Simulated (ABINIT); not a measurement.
# GeS (Pnma): G0W0 on several meshes in ABINIT

Wanted: mesh dependence and cost of G0W0 for GeS (Pnma).

Calculated with ABINIT 10.8.3; PBE and many-body steps on it, plane waves.

## 1. The starting structure

It takes space group Pnma (No. 62, orthorhombic). Conventional cell: a = 10.481 Å, b = 3.646 Å, c = 4.299 Å, α = 90.00°, β = 90.00°, γ = 90.00°. Nearest to Ge lie 3 S at 2.44 to 2.45 Å. Nearest to S lie 3 Ge at 2.44 to 2.45 Å. Farther neighbours and most contacts between anions are not listed.

Structure file:

```cif
data_structure
_symmetry_space_group_name_H-M 'Pnma'
_symmetry_Int_Tables_number 62
_cell_length_a 10.4810
_cell_length_b 3.6460
_cell_length_c 4.2990
_cell_angle_alpha 90.000
_cell_angle_beta 90.000
_cell_angle_gamma 90.000
_cell_volume 164.28
loop_
_atom_site_label
_atom_site_type_symbol
_atom_site_symmetry_multiplicity
_atom_site_Wyckoff_symbol
_atom_site_fract_x
_atom_site_fract_y
_atom_site_fract_z
_atom_site_occupancy
Ge1 Ge 4 c 0.12210 0.25000 0.12770 1
S1 S 4 c 0.84950 0.25000 0.50230 1
```

The cell and positions come from the Crystallography Open Database and are kept as given unless a step says otherwise.

## 2. Empty states on the mesh, 1×4×2 mesh, 286 bands

This step: ABINIT 10.8.3; DFT, PBE, plane waves, norm-conserving pseudopotentials.

The sums over transitions need many empty states on a uniform mesh; this step solves for them.

Input file run.abi:

```
acell 3*1.0 Angstrom
rprim 
  10.481000000000 0.000000000000 0.000000000000
  0.000000000000 3.646000000000 0.000000000000
  0.000000000000 0.000000000000 4.299000000000
ntypat 2
znucl 32 16
natom 8
typat 1 1 1 1 2 2 2 2
xred 
  0.122100000000 0.250000000000 0.127700000000
  0.377900000000 0.750000000000 0.627700000000
  0.622100000000 0.250000000000 0.372300000000
  0.877900000000 0.750000000000 0.872300000000
  0.849500000000 0.250000000000 0.502300000000
  0.650500000000 0.750000000000 0.002300000000
  0.349500000000 0.250000000000 0.997700000000
  0.150500000000 0.750000000000 0.497700000000
pp_dirpath "pseudos"
pseudos "Ge.upf, S.upf"
ecut 56
ngkpt 1 4 2
nshiftk 1
shiftk 0 0 0
kptopt 1
chksymbreak 0
iscf -2
irdden 1
istwfk *1
nband 286
nbdbuf 26
tolwfr 1e-09
nstep 60
prtvol 0
indata_prefix "in"
outdata_prefix "out"
tmpdata_prefix "tmp"
```

Run with:

```
OMP_NUM_THREADS=1 mpirun -n 4 abinit run.abi > log
```

Numbers of over 12 decimals in the logs are rounded to 6 here.

Log:

```text
.Version 10.8.3 of ABINIT. v10.8.2 released Aug 2026.

 Symmetries : space group Pn m a (# 62); Bravais oP (primitive ortho.)
[... echo of the input left out ...]
== DATASET  1 ==================================================================
-   mpi_nproc: 4, omp_nthreads: 1 (-1 if OMP is not activated)

--- !DatasetInfo
iteration_state: {dtset: 1, }
dimensions: {natom: 8, nkpt: 6, mband: 286, nsppol: 1, nspinor: 1, nspden: 1, mpw: 22228, }
cutoff_energies: {ecut:  56.0, pawecutdg:  -1.0, }
[...]
2.40241    2.40301    2.41008    2.41212    2.43263    2.43831    2.44444    2.45382
   2.46173    2.46736    2.47464    2.47774    2.48884    2.51186    2.51572    2.51940
   2.52433    2.52964    2.53645    2.54589    2.54867    2.55233
 prteigrs : prtvol=0 or 1, do not print more k-points.

== END DATASET(S) ==============================================================
================================================================================

 -outvars: echo values of variables after computation  --------
            nband         286
             nkpt           6
          spgroup          62
 [... the other variables as echoed above ...]

 Calculation completed.
```

It took 9.3 min on 4 MPI ranks of Arm Neoverse V2, shared host; peak memory 1.1 GiB.

Numbers from this step:

```
gap                                                           : 1.131 eV
k of the valence top                                          : 0, 0, 0
k of the conduction bottom                                    : 0, 0, 0
least direct gap                                              : 1.131 eV
k points computed                                             : 6
lowest point of the top converged band, above the valence top : 56.6405 eV
```

On this mesh the gap is 1.131 eV.

The density comes from a self-consistent run that is not shown.

## 3. Screening, 1×4×2 mesh, 96 bands, screening to 50.9 eV

The RPA dielectric matrix is built and inverted for each q.

This step: RPA screening on PBE, plane waves, norm-conserving pseudopotentials.

run.abi: that of step 2 with these lines changed.

```diff
@@ -26,10 +26,11 @@
 chksymbreak 0
-iscf -2
-irdden 1
 istwfk *1
-nband 286
-nbdbuf 26
-tolwfr 1e-09
-nstep 60
-prtvol 0
+occopt 1
+irdwfk 1
+optdriver 3
+nband 96
+ecuteps 1.87
+inclvkb 2
+awtr 1
+symchi 1
 indata_prefix "in"
```

Log:

```text
.Version 10.8.3 of ABINIT. v10.8.2 released Aug 2026.

 Symmetries : space group Pn m a (# 62); Bravais oP (primitive ortho.)
[... echo of the input left out ...]
== DATASET  1 ==================================================================
-   mpi_nproc: 4, omp_nthreads: 1 (-1 if OMP is not activated)

--- !DatasetInfo
iteration_state: {dtset: 1, }
dimensions: {natom: 8, nkpt: 6, mband: 96, nsppol: 1, nspinor: 1, nspden: 1, mpw: 22228, }
cutoff_energies: {ecut:  56.0, pawecutdg:  -1.0, }
electrons: {nelect:   1.12000000E+02, charge:   0.00000000E+00, occopt:   1.00000000E+00, tsmear:   1.00000000E-02, }

 SCREENING: Calculation of the susceptibility and dielectric matrices

 Based on a program developped by R.W. Godby, V. Olevano, G. Onida, and L. Reining.
 Incorporated in ABINIT by V. Olevano, G.-M. Rignanese, and M. Torrent.
.Using double precision arithmetic ; gwpc =  8

[... cell and pseudopotentials left out ...]
--------------------------------------------------------------------------------

 ==== K-mesh for the wavefunctions ====
 Number of points in the irreducible wedge :     6
[... list of points left out ...]
 Together with  8 symmetry operations and time-reversal symmetry
 yields     8 points in the full Brillouin Zone.

 ==== Q-mesh for the screening function ====
 Number of points in the irreducible wedge :     6
[... list of points left out ...]
 Together with  8 symmetry operations and time-reversal symmetry
 yields     8 points in the full Brillouin Zone.

 setmesh: FFT mesh size selected  =    90x   30x   36
          total number of points  =        97200

 vcoul_init : cutoff-mode = AUXILIARY_FUNCTION
 q-points for optical limit:   1
     1)      0.000010    0.000020    0.000030

- screening: taking advantage of time-reversal symmetry
- Maximum band index for partially occupied states nbvw = 56
- Remaining bands to be divided among processors   nbcw = 40
- Number of bands treated by each node ~10

 Number of electrons calculated from density =  112.0000; Expected =  112.0000
 average of density, n =  0.101026
 r_s =    1.3320
 omega_plasma =   30.6601 [eV]

 calculating chi0 at frequencies [eV] :
  1    0.000000E+00    0.000000E+00
  2    0.000000E+00    3.066005E+01

--------------------------------------------------------------------------------
  q-point number  1        q = ( 0.000000, 0.000000, 0.000000) [r.l.u.]
--------------------------------------------------------------------------------
[... chi0 elements left out ...]
 For q-point:  0.000010 0.000020 0.000030
  dielectric constant =  11.9801
  dielectric constant without local fields =  13.7181

  Average fulfillment of the sum rule on Im[epsilon] for q-point    1 :     22.82  [%]
[... wings left out ...]
  q-point number  2        q = ( 0.000000, 0.250000, 0.000000) [r.l.u.]
--------------------------------------------------------------------------------
[... chi0 elements left out ...]
  Average fulfillment of the sum rule on Im[epsilon] for q-point    2 :     25.21  [%]

 [... 4 further q-points ...]
```

Run time: 96 s. Hardware: 4 MPI ranks; peak memory 4 GiB; 6.4 min of CPU time.

Numbers from this step:

- ε∞ with local fields, on this mesh, along the program's q direction: 11.98
- the same without local fields: 13.72
- plasma frequency: 30.66 eV
- plane waves in the screening matrix: 137

Local fields lower ε∞ by 13 %. On a Γ-centred mesh this coarse the value itself is usually too large, while a short band sum pulls it down.

## 4. 1×4×2

The self-energy is evaluated for the states that the input lists, and the levels follow from it, in one-shot runs by the linearised quasiparticle equation.

This step: G0W0 on PBE, plane waves, norm-conserving pseudopotentials.

run.abi: that of step 3 with these lines changed.

```diff
@@ -29,8 +29,21 @@
 irdwfk 1
-optdriver 3
+optdriver 4
 nband 96
+gwcalctyp 0
+ecutsigx 56
+symsigma 1
+nkptgw 4
+kptgw 
+  0.0000000000 0.0000000000 0.0000000000
+  0.0000000000 0.5000000000 0.0000000000
+  0.0000000000 0.0000000000 0.5000000000
+  0.0000000000 0.5000000000 0.5000000000
+bdgw 
+  55 58
+  55 58
+  55 58
+  55 58
 ecuteps 1.87
-inclvkb 2
-awtr 1
-symchi 1
+irdscr 1
+ppmodel 1
 indata_prefix "in"
```

Log:

```text
.Version 10.8.3 of ABINIT. v10.8.2 released Aug 2026.

 Symmetries : space group Pn m a (# 62); Bravais oP (primitive ortho.)
[... echo of the input left out ...]
== DATASET  1 ==================================================================
-   mpi_nproc: 4, omp_nthreads: 1 (-1 if OMP is not activated)

--- !DatasetInfo
iteration_state: {dtset: 1, }
dimensions: {natom: 8, nkpt: 6, mband: 96, nsppol: 1, nspinor: 1, nspden: 1, mpw: 22228, }
cutoff_energies: {ecut:  56.0, pawecutdg:  -1.0, }
electrons: {nelect:   1.12000000E+02, charge:   0.00000000E+00, occopt:   1.00000000E+00, tsmear:   1.00000000E-02, }

 SIGMA: Calculation of the GW corrections

 Based on a program developped by R.W. Godby, V. Olevano, G. Onida, and L. Reining.
 Incorporated in ABINIT by V. Olevano, G.-M. Rignanese, and M. Torrent.
.Using double precision arithmetic ; gwpc =  8

[... cell and pseudopotentials left out ...]
--------------------------------------------------------------------------------

 ==== K-mesh for the wavefunctions ====
 Number of points in the irreducible wedge :     6
[... list of points left out ...]
 Together with  8 symmetry operations and time-reversal symmetry
 yields     8 points in the full Brillouin Zone.

 ==== Q-mesh for screening function ====
 Number of points in the irreducible wedge :     6
[... list of points left out ...]
 Together with  8 symmetry operations and time-reversal symmetry
 yields     8 points in the full Brillouin Zone.

 vcoul_init : cutoff-mode = AUXILIARY_FUNCTION
 q-points for optical limit:   1
     1)      0.000010    0.000020    0.000030
 setmesh: FFT mesh size selected  =   144x   50x   60
          total number of points  =       432000

 Number of electrons calculated from density =  112.0000; Expected =  112.0000
 average of density, n =  0.101026
 r_s =    1.3320
 omega_plasma =   30.6601 [eV]

 === KS Band Gaps ===
  >>>> For spin  1
   Minimum direct gap =   1.1306 [eV], located at k-point      :   0.0000  0.0000  0.0000
   Fundamental gap    =   1.1306 [eV], Top of valence bands at :   0.0000  0.0000  0.0000
                                       Bottom of conduction at :   0.0000  0.0000  0.0000
 SIGMA fundamental parameters:
 PLASMON POLE MODEL  1
 number of plane-waves for SigmaX                22179
 number of plane-waves for SigmaC and W            137
 number of plane-waves for wavefunctions         22179
 number of bands                                    96
 number of independent spin polarizations            1
 number of spinorial components                      1
 number of k-points in IBZ                           6
 number of q-points in IBZ                           6
 number of symmetry operations                       8
 number of k-points in BZ                            8
 number of q-points in BZ                            8
 number of frequencies for dSigma/dE                 9
 frequency step for dSigma/dE [eV]                0.25
 number of omega for Sigma on real axis              0
 max omega for Sigma on real axis  [eV]           0.00
 zcut for avoiding poles [eV]                     0.10

 EPSILON^-1 parameters (SCR file):
 dimension of the eps^-1 matrix on file            137
 dimension of the eps^-1 matrix used               137
 number of plane-waves for wavefunctions         22179
 number of bands                                    96
 number of q-points in IBZ                           6
 number of frequencies                               2
 number of real frequencies                          1
 number of imag frequencies                          1

 matrix elements of self-energy operator (all in [eV])

 Perturbative Calculation

--- !SelfEnergy_ee
iteration_state: {dtset: 1, }
kpoint     : [   0.000,    0.000,    0.000, ]
spin       : 1
KS_gap     :    1.131
QP_gap     :    1.671
Delta_QP_KS:    0.541
data: !SigmaeeData |
     Band     E0 <VxcDFT>   SigX SigC(E0)      Z dSigC/dE  Sig(E)    E-E0       E
       55   4.583 -12.827 -15.348   2.928   0.777  -0.287 -12.511   0.316   4.899
       56   5.423 -13.495 -15.396   2.522   0.784  -0.276 -13.008   0.487   5.910
       57   6.554 -11.375  -7.229  -2.861   0.800  -0.250 -10.347   1.028   7.582
       58   8.008 -11.113  -6.934  -2.898   0.802  -0.247 -10.085   1.028   9.035

--- !SelfEnergy_ee
iteration_state: {dtset: 1, }
kpoint     : [   0.000,    0.500,    0.000, ]
spin       : 1
KS_gap     :    2.671
QP_gap     :    3.216
Delta_QP_KS:    0.545
data: !SigmaeeData |
     Band     E0 <VxcDFT>   SigX SigC(E0)      Z dSigC/dE  Sig(E)    E-E0       E
       55   4.316 -12.821 -15.020   2.660   0.780  -0.282 -12.462   0.359   4.675
       56   4.316 -12.821 -15.020   2.660   0.780  -0.282 -12.462   0.359   4.675
[...]
--- !SelfEnergy_ee
iteration_state: {dtset: 1, }
kpoint     : [   0.000,    0.000,    0.500, ]
spin       : 1
KS_gap     :    1.923
QP_gap     :    2.438
Delta_QP_KS:    0.515
data: !SigmaeeData |
     Band     E0 <VxcDFT>   SigX SigC(E0)      Z dSigC/dE  Sig(E)    E-E0       E
[...]
--- !SelfEnergy_ee
iteration_state: {dtset: 1, }
kpoint     : [   0.000,    0.500,    0.500, ]
spin       : 1
KS_gap     :    4.532
QP_gap     :    5.505
Delta_QP_KS:    0.973
data: !SigmaeeData |
     Band     E0 <VxcDFT>   SigX SigC(E0)      Z dSigC/dE  Sig(E)    E-E0       E
[...]
56   4.048 -12.618 -15.242   2.958   0.775  -0.290 -12.359   0.259   4.307
       57   8.580 -11.954  -7.382  -3.022   0.795  -0.258 -10.722   1.232   9.813
       58   8.580 -11.954  -7.382  -3.022   0.795  -0.258 -10.722   1.232   9.813

== END DATASET(S) ==============================================================
================================================================================

 -outvars: echo values of variables after computation  --------
           etotal      0.0000000000E+00
            nband          96
             nkpt           6
          spgroup          62
 [... the other variables as echoed above ...]

 Calculation completed.
```

Run time: 15 s. Hardware: 4 MPI ranks; peak memory 3.5 GiB; 61 s of CPU time.

This step gave:

```yaml
g0w0_gap_on_the_mesh: 1.672 eV
starting_gap_on_the_mesh: 1.131 eV
k_of_the_valence_top: 0, 0, 0
k_of_the_conduction_bottom: 0, 0, 0
z_at_the_valence_top: 0.784
z_at_the_conduction_bottom: 0.8
least_direct_g0w0_gap_on_the_computed_points: 1.672 eV
```

The gap on the mesh goes from 1.13 eV to 1.67 eV, a correction of +0.54 eV.

## 5. Empty states on the mesh, 1×2×2 mesh, 104 bands

This step: DFT, PBE, plane waves, norm-conserving pseudopotentials.

run.abi: that of step 4 with these lines changed.

```diff
@@ -21,3 +21,3 @@
 ecut 56
-ngkpt 1 4 2
+ngkpt 1 2 2
 nshiftk 1
@@ -26,24 +26,10 @@
 chksymbreak 0
+iscf -2
+irdden 1
 istwfk *1
-occopt 1
-irdwfk 1
-optdriver 4
-nband 96
-gwcalctyp 0
-ecutsigx 56
-symsigma 1
-nkptgw 4
-kptgw 
-  0.0000000000 0.0000000000 0.0000000000
-  0.0000000000 0.5000000000 0.0000000000
-  0.0000000000 0.0000000000 0.5000000000
-  0.0000000000 0.5000000000 0.5000000000
-bdgw 
-  55 58
-  55 58
-  55 58
-  55 58
-ecuteps 1.87
-irdscr 1
-ppmodel 1
+nband 104
+nbdbuf 8
+tolwfr 1e-09
+nstep 60
+prtvol 0
 indata_prefix "in"
```

Log:

```text
.Version 10.8.3 of ABINIT. v10.8.2 released Aug 2026.

 Symmetries : space group Pn m a (# 62); Bravais oP (primitive ortho.)
[... echo of the input left out ...]
== DATASET  1 ==================================================================
-   mpi_nproc: 4, omp_nthreads: 1 (-1 if OMP is not activated)

--- !DatasetInfo
iteration_state: {dtset: 1, }
dimensions: {natom: 8, nkpt: 4, mband: 104, nsppol: 1, nspinor: 1, nspden: 1, mpw: 22228, }
cutoff_energies: {ecut:  56.0, pawecutdg:  -1.0, }
[...]
0.71209    0.72046    0.74312    0.74746    0.77368    0.79386    0.81533    0.81752
   0.82409    0.86299    0.87309    0.88708    0.89604    0.91813    0.92399    0.93087
 prteigrs : prtvol=0 or 1, do not print more k-points.

== END DATASET(S) ==============================================================
================================================================================

 -outvars: echo values of variables after computation  --------
            nband         104
             nkpt           4
          spgroup          62
 [... the other variables as echoed above ...]

 Calculation completed.
```

Run time: 75 s. Hardware: 4 MPI ranks; peak memory 0.62 GiB.

Numbers from this step:

| Property | Result |
| --- | --- |
| gap | 1.131 eV |
| k of the valence top | 0, 0, 0 |
| k of the conduction bottom | 0, 0, 0 |
| least direct gap | 1.131 eV |
| k points computed | 4 |
| lowest point of the top converged band, above the valence top | 16.37 eV |

On this mesh the gap is 1.131 eV.

## 6. Screening, 1×2×2 mesh, 96 bands, screening to 50.9 eV

This step: RPA screening on PBE, plane waves, norm-conserving pseudopotentials.

run.abi: that of step 5 with these lines changed.

```diff
@@ -26,10 +26,11 @@
 chksymbreak 0
-iscf -2
-irdden 1
 istwfk *1
-nband 104
-nbdbuf 8
-tolwfr 1e-09
-nstep 60
-prtvol 0
+occopt 1
+irdwfk 1
+optdriver 3
+nband 96
+ecuteps 1.87
+inclvkb 2
+awtr 1
+symchi 1
 indata_prefix "in"
```

Log:

```text
.Version 10.8.3 of ABINIT. v10.8.2 released Aug 2026.

 Symmetries : space group Pn m a (# 62); Bravais oP (primitive ortho.)
[... echo of the input left out ...]
== DATASET  1 ==================================================================
-   mpi_nproc: 4, omp_nthreads: 1 (-1 if OMP is not activated)

--- !DatasetInfo
iteration_state: {dtset: 1, }
dimensions: {natom: 8, nkpt: 4, mband: 96, nsppol: 1, nspinor: 1, nspden: 1, mpw: 22228, }
cutoff_energies: {ecut:  56.0, pawecutdg:  -1.0, }
electrons: {nelect:   1.12000000E+02, charge:   0.00000000E+00, occopt:   1.00000000E+00, tsmear:   1.00000000E-02, }

 SCREENING: Calculation of the susceptibility and dielectric matrices

 Based on a program developped by R.W. Godby, V. Olevano, G. Onida, and L. Reining.
 Incorporated in ABINIT by V. Olevano, G.-M. Rignanese, and M. Torrent.
.Using double precision arithmetic ; gwpc =  8

[... cell and pseudopotentials left out ...]
--------------------------------------------------------------------------------

 ==== K-mesh for the wavefunctions ====
 Number of points in the irreducible wedge :     4
[... list of points left out ...]
 Together with  8 symmetry operations and time-reversal symmetry
 yields     4 points in the full Brillouin Zone.

 ==== Q-mesh for the screening function ====
 Number of points in the irreducible wedge :     4
[... list of points left out ...]
 Together with  8 symmetry operations and time-reversal symmetry
 yields     4 points in the full Brillouin Zone.

 setmesh: FFT mesh size selected  =    90x   30x   36
          total number of points  =        97200

 vcoul_init : cutoff-mode = AUXILIARY_FUNCTION
 q-points for optical limit:   1
     1)      0.000010    0.000020    0.000030

- screening: taking advantage of time-reversal symmetry
- Maximum band index for partially occupied states nbvw = 56
- Remaining bands to be divided among processors   nbcw = 40
- Number of bands treated by each node ~10

 Number of electrons calculated from density =  112.0000; Expected =  112.0000
 average of density, n =  0.101026
 r_s =    1.3320
 omega_plasma =   30.6601 [eV]

 calculating chi0 at frequencies [eV] :
  1    0.000000E+00    0.000000E+00
  2    0.000000E+00    3.066005E+01

--------------------------------------------------------------------------------
  q-point number  1        q = ( 0.000000, 0.000000, 0.000000) [r.l.u.]
--------------------------------------------------------------------------------
[... chi0 elements left out ...]
 For q-point:  0.000010 0.000020 0.000030
  dielectric constant =  13.0376
  dielectric constant without local fields =  14.9911

  Average fulfillment of the sum rule on Im[epsilon] for q-point    1 :     22.95  [%]
[... wings left out ...]
  q-point number  2        q = ( 0.000000, 0.500000, 0.000000) [r.l.u.]
--------------------------------------------------------------------------------
[... chi0 elements left out ...]
  Average fulfillment of the sum rule on Im[epsilon] for q-point    2 :     21.82  [%]

 [... 2 further q-points ...]
```

The job ended after 65 s (4 MPI ranks; peak memory 3 GiB).

This step gave:

```
ε∞ with local fields, on this mesh, along the program's q direction : 13.04
the same without local fields                                       : 14.99
plasma frequency                                                    : 30.66 eV
plane waves in the screening matrix                                 : 137
```

(Part 1 of 2 ends here.)

[Paths, hosts, dates, memory and timing lines, banners, echoed tables and standing remarks are left out of the program output.]

[Logs are printed without paths, hosts, clocks, repeated set-up lines and the standing remarks that a program may print on its own settings, such as how far it seeks lower states.]

[Runs of the session that timed out or met a known fault of the program may be left out.]

[Hosts, paths, dates, database ids (printed as entryN), source tags and the programs' standing remarks are cut or masked in the printed files.]

[G0W0 gaps are taken among the corrected bands and points alone; a level outside them can change the order at an edge.]

[Where the unnamed code stands beside ABINIT at settings called matched, ABINIT's density can come from a denser mesh and the files from another edition; pairs whose starting gaps differed by over 0.03 eV were left out, so agreement reads better than it is.]
